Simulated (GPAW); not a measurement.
# BN (R3m): G0W0 with GPAW, start to end, part 2 of 2

Aim: the G0W0 gap of BN (R3m) on LDA, step by step.

GPAW 26.7.0; LDA and many-body steps on it, plane waves. Known limits of the many-body steps: not at the basis limit.

So far. Step 3 (Bands along the symmetry lines): The gap is 4.040 eV, −0.018 eV from the run before at this level. Step 4 (Empty states on the mesh, 8×8×8 mesh, 86 bands): On this mesh the gap is 4.106 eV. The earlier step found 4.058 eV, so this mesh misses an edge.

## (5) Screening and self-energy, 8×8×8 mesh, 76 bands, screening to 150 eV

G0W0 replaces the xc potential by the self-energy, built once from these orbitals. Only a window of levels is corrected, while the sums run over the empty bands that the input names.

This step: G0W0 on LDA, plane waves, PAW.

run.py reads:

```python
import json
import numpy as np
from gpaw.mpi import world
from gpaw.response.g0w0 import G0W0

gw = G0W0('full.gpw',
    filename='gw',
    kpts=[0, 22, 45, 60],
    bands=(2, 6),
    ecut=150,
    nbands=76,
    integrate_gamma='WS',
    ppa=True)
gw.calculate()
res = {mode: {k: v for k, v in r.items() if k != 'sigma_eskwn'}
       for mode, r in gw.all_results.items()}

if world.rank == 0:
    with open('result.json', 'w') as f:
        json.dump(res, f, default=lambda x: x.tolist())
```

Launch:

```bash
$ mpirun -n 4 gpaw python run.py
```

Numbers of over 12 decimals in the logs are rounded to 6 here.

Output:

```text
Using integrator: PointIntegrator
FrequencyGridDescriptor(from 0.000+0.000j to 0.000+27.211j eV, 2 points)
Nonperiodic BCs:  [False False False]
Using integrator: PointIntegrator
FrequencyGridDescriptor(from 0.000+0.000j to 0.000+27.211j eV, 2 points)
Nonperiodic BCs:  [False False False]
  ___  _ _ _
 |   || | | |
 | | || | | |
 |__ ||_____|
 |___|

BZ k-points: Symmetries present (total): 6

  [... matrices ...]
512 k-points: 8 x 8 x 8 Monkhorst-Pack grid + [1/16,1/16,1/16]
65 k-points in the irreducible part of the Brillouin zone
       k-points in crystal coordinates                weights
   0:     0.00000000    0.00000000    0.00000000          1/512
   1:     0.12500000    0.00000000   -0.12500000          6/512
   2:     0.12500000    0.00000000    0.00000000          6/512
   3:     0.12500000    0.12500000   -0.12500000          6/512
   4:     0.12500000    0.12500000    0.00000000          6/512
   5:     0.12500000    0.12500000    0.12500000          2/512
   6:     0.25000000   -0.12500000   -0.12500000          6/512
   7:     0.25000000    0.00000000   -0.25000000          6/512
   8:     0.25000000    0.00000000   -0.12500000         12/512
   9:     0.25000000    0.00000000    0.00000000          6/512
          ...
  64:     0.50000000    0.50000000    0.50000000          1/512

Distributing spins, k-points and bands (1 x 4 x 4) over 4 processes
Number of blocks: 1

Quasi particle states:
k-points (IBZ indices): [0, 22, 45, 60]
Band range: (2, 6)
  [... matrices ...]
Computational parameters:
Plane wave cut-off: 150 eV
Number of bands: 76
Coulomb cutoff: None
Broadening: 0.1 eV

fxc modes: GW
Kernel: RPA
Using Godby-Needs plasmon-pole approximation:
  Fitting energy: i*E0, E0 = 1.000 Hartree
Summing all q:

Calculating screened Coulomb potential
No Coulomb truncation
FrequencyGridDescriptor(from 0.000+0.000j to 0.000+27.211j eV, 2 points)
Removing empty qpoint cache files...

Calculating chi0 body with:
    Ground state adapter containing:
    Number of spins: 1
    Number of kpoints: 512
    Number of irreducible kpoints: 65
    Number of completely occupied states: 4
    Number of partially occupied states: 4
    Occupied states memory: 0.565247 M / cpu

    Linear response parametrization:
    q_c: [0.0, 0.0, 0.0]
    Number of frequency points: 2
    Planewave cutoff: 150.0
    Number of bands: 76
    Number of planewaves: 85
    Broadening (eta): 1e-06
    comm.size: 4
    kncomm.size: 4
    blockcomm.size: 1

    Memory estimate of potentially large arrays:
        chi0_wGG: 0.220490 M / cpu
Integrating chi0 body.

Symmetries of q_c:
    Direct symmetries (Uq -> q): 6
    Indirect symmetries (TUq -> q): 6
In total 12 allowed symmetries.

  [... matrices ...]
65 groups of equivalent kpoints. 87.3046875% reduction.

Integral kind: response function
Integrating chi0 head and wings.

Symmetries of q_c:
    Direct symmetries (Uq -> q): 6
    Indirect symmetries (TUq -> q): 6
In total 12 allowed symmetries.

  [... matrices ...]
65 groups of equivalent kpoints. 87.3046875% reduction.

Integral kind: response function wings

Calculating chi0 body with:
    Ground state adapter containing:
    Number of spins: 1
    Number of kpoints: 512
    Number of irreducible kpoints: 65
    Number of completely occupied states: 4
    Number of partially occupied states: 4
    Occupied states memory: 0.565247 M / cpu

[... the further q-points ...]

Results:
f:      Occupation numbers
eps:     KS-eigenvalues [eV]
vxc:     KS vxc [eV]
exx:     Exact exchange [eV]
sigma:   Self-energies [eV]
dsigma:  Self-energy derivatives
Z:       Renormalization factors
qp:      QP-energies [eV]

k-point 0 (0): (0.000, 0.000, 0.000)                GW
band       f     eps     vxc     exx   sigma  dsigma       Z      qp
                                                                   GW
   2   1.000   2.299 -19.383 -23.602   3.141  -0.238   0.808   1.428
   3   1.000   2.299 -19.383 -23.602   3.141  -0.238   0.808   1.428
   4   0.000   8.429  -9.501  -4.834  -3.867  -0.174   0.852   9.111
   5   0.000  15.162 -15.520  -8.203  -4.980  -0.206   0.829  17.100

k-point 1 (22): (0.375, 0.000, -0.375)                GW
band       f     eps     vxc     exx   sigma  dsigma       Z      qp
                                                                   GW
   2   1.000  -2.945 -17.423 -23.553   4.283  -0.274   0.785  -4.395
   3   1.000   3.214 -16.699 -19.887   2.304  -0.245   0.803   2.504
   4   0.000   8.023 -11.977  -6.446  -4.214  -0.201   0.832   9.119
   5   0.000  15.783 -10.930  -4.627  -4.942  -0.208   0.828  16.910

k-point 2 (45): (0.500, 0.125, -0.125)                GW
band       f     eps     vxc     exx   sigma  dsigma       Z      qp
                                                                   GW
   2   1.000  -2.862 -17.526 -23.616   4.271  -0.274   0.785  -4.290
   3   1.000   3.573 -17.350 -20.445   2.289  -0.248   0.802   2.927
   4   0.000   8.392 -12.139  -6.308  -4.430  -0.205   0.830   9.554
   5   0.000  15.211 -10.060  -4.169  -4.687  -0.202   0.832  16.213

k-point 3 (60): (0.500, 0.500, 0.000)                GW
band       f     eps     vxc     exx   sigma  dsigma       Z      qp
                                                                   GW
   2   1.000  -0.555 -18.281 -23.421   3.768  -0.254   0.797  -1.648
   3   1.000   2.383 -15.922 -19.431   2.477  -0.247   0.802   1.555
   4   0.000   7.679 -11.559  -6.368  -3.983  -0.194   0.837   8.691
   5   0.000  13.479 -14.609  -8.137  -4.899  -0.208   0.828  14.781
```

Wall time 6.7 min (4 MPI ranks of Arm Neoverse V2, shared host); peak memory 1.3 GiB; 27 min of CPU time.

Numbers from this step:

* G0W0 gap on the mesh: 5.764 eV
* least direct G0W0 gap on the computed points: 6.615 eV
* Z at the valence top: 0.8016
* Z at the conduction bottom: 0.8374
* starting gap on the mesh: 4.106 eV
* k of the valence top: 0.5, 0.125, -0.125
* k of the conduction bottom: 0.5, 0.5, 0

The gap on the mesh goes from 4.11 eV to 5.76 eV, a correction of +1.66 eV. The start differs from the 4.06 eV found before because the two sample other k points.

Limits: finite bands, cutoff and mesh. v1 is the top filled band, c1 the lowest empty one. Levels before and after the correction, in eV, zero at the valence-band top of each column:

|  | conduction bottom | valence top |
| --- | --- | --- |
| Kohn-Sham | 4.11 | 0.00 |
| G0W0 | 5.76 | 0.00 |

```
                           level  energy (eV)
Kohn-Sham  (0.5 0.125 -0.125) v2       -6.434
Kohn-Sham  (0.5 0.125 -0.125) v1        0.000
Kohn-Sham  (0.5 0.125 -0.125) c1        4.819
Kohn-Sham  (0.5 0.125 -0.125) c2       11.639
Kohn-Sham         (0.5 0.5 0) v2       -4.128
Kohn-Sham         (0.5 0.5 0) v1       -1.189
Kohn-Sham         (0.5 0.5 0) c1        4.106
Kohn-Sham         (0.5 0.5 0) c2        9.906
     G0W0  (0.5 0.125 -0.125) v2       -7.217
     G0W0  (0.5 0.125 -0.125) v1        0.000
     G0W0  (0.5 0.125 -0.125) c1        6.627
     G0W0  (0.5 0.125 -0.125) c2       13.286
     G0W0         (0.5 0.5 0) v2       -4.575
     G0W0         (0.5 0.5 0) v1       -1.371
     G0W0         (0.5 0.5 0) c1        5.764
     G0W0         (0.5 0.5 0) c2       11.854
```

## (6) Where the time went

Times are wall times on 4 MPI ranks of Arm Neoverse V2, shared host, good to a factor of about two.

| step | time | share | memory (GiB) |
| --- | --- | --- | --- |
| ground state | 7.4 s | 2 % | 0.63 |
| bands along the symmetry lines | 4.7 s | 1 % | 0.65 |
| empty states on the mesh | 11 s | 3 % | 0.84 |
| screening and self-energy | 6.7 min | 95 % | 1.3 |

## (7) Outcome

| Item | Value |
| --- | --- |
| LDA gap | 4.04 eV, indirect |
| G0W0 gap on the mesh | 5.76 eV |
| G0W0 gap over the zone (rigid shift) | 5.70 eV |
| GW settings | 8×8×8 mesh, 76 bands, screening to 150 eV, Godby-Needs plasmon pole |
| known limits | not at the basis limit |

What this shows: G0W0 moves the gap on the mesh from 4.11 eV to 5.76 eV (+1.66 eV), with Z of 0.80 and 0.84 at the edges. The mesh misses the band edges by 0.07 eV in all; a rigid shift gives 5.70 eV for the zone. The dearest step here is «screening and self-energy». Bands and cutoff are finite, so the gap is not at the basis limit. The miss can reach some tenths of an eV and take either sign; the mesh is an error of its own. These stock PAW sets were not made for GW. A denser mesh or path gives a starting gap of 4.04 eV: the GW mesh misses a band edge, so its gaps are not the fundamental one.

[Paths, hosts, dates, memory and timing lines, banners, echoed tables and standing remarks are left out of the program output.]

[Logs are printed without paths, hosts, clocks, repeated set-up lines and the standing remarks that a program may print on its own settings, such as how far it seeks lower states.]

[Runs of the session that timed out or met a known fault of the program may be left out.]

[Hosts, paths, dates, database ids (printed as entryN), source tags and the programs' standing remarks are cut or masked in the printed files.]
